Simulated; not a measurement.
Records of electronic-structure calculations.

```cif
data_luse
_symmetry_space_group_name_H-M 'Fm-3m'
_symmetry_Int_Tables_number 225
_cell_length_a 5.5509
_cell_length_b 5.5509
_cell_length_c 5.5509
_cell_angle_alpha 90.000
_cell_angle_beta 90.000
_cell_angle_gamma 90.000
_cell_volume 171.03
loop_
_atom_site_label
_atom_site_type_symbol
_atom_site_symmetry_multiplicity
_atom_site_Wyckoff_symbol
_atom_site_fract_x
_atom_site_fract_y
_atom_site_fract_z
_atom_site_occupancy
Lu1 Lu 4 a 0.00000 0.00000 0.00000 1
Se1 Se 4 b 0.50000 0.00000 0.00000 1
_calc_subject 'Lattice dynamics of LuSe (Fm-3m)'
_calc_method 'DFT PBEsol, scalar-relativistic, plane waves, PAW; PAW set soft_1'
_calc_program 'unnamed code'
_calc_settings_of_one_run 'cutoff 420 eV, 16×16×16 k-mesh, 4×4×4 q-mesh, Methfessel-Paxton occupations, smearing width 0.2 eV, PAW set soft 1'
_calc_cost '4 runs, 20 min in all on 4 threads of Intel Xeon 6975P-C (Granite Rapids), shared host (the runs of this entry)'
_calc_notes 'With no gap, or one that is small against the smearing, the frequencies hang on the k mesh and the smearing, most of all near Kohn anomalies. The phonon runs are without spin polarisation, although the cell has an odd electron count. Spin-orbit coupling is left out, which can matter for the heavy elements here. The PAW files were made for PBE and serve the other functionals too. These are harmonic frequencies at zero temperature: anharmonic shifts, linewidths and thermal expansion are left out.'
_calc_space_group_after_relaxation_within_0p01_a 'Fm-3m'
_calc_volume_per_atom '21.4 Å³'
_calc_electronic_character 'no gap on this mesh'
_calc_highest_optical_mode_at_the_zone_centre_no_lo_to_term '192 cm⁻¹'
_calc_lowest_optical_zone_centre_mode '192 cm⁻¹'
_calc_lowest_mode_on_the_q_mesh_acoustic_modes_at_gamma_apart '28.2 cm⁻¹'
_calc_highest_frequency_on_the_path_or_at_a_solved_wavevector '197 cm⁻¹'
_calc_zero_point_energy_per_atom '23.1 meV'
_calc_heat_capacity_at_300_k '24.0 J/(mol atoms K)'
_calc_vibrational_entropy_at_300_k '42.6 J/(mol atoms K)'
_calc_debye_temperature_second_moment '260 K'
_calc_imaginary_modes_on_the_4x4x4_q_mesh 'none'
```

[Logs are printed without paths, hosts, clocks, repeated set-up lines and the standing remarks that a program may print on its own settings, such as how far it seeks lower states.]

[Hosts, paths, dates, database ids (printed as entryN), source tags and the programs' standing remarks are cut or masked in the printed files.]
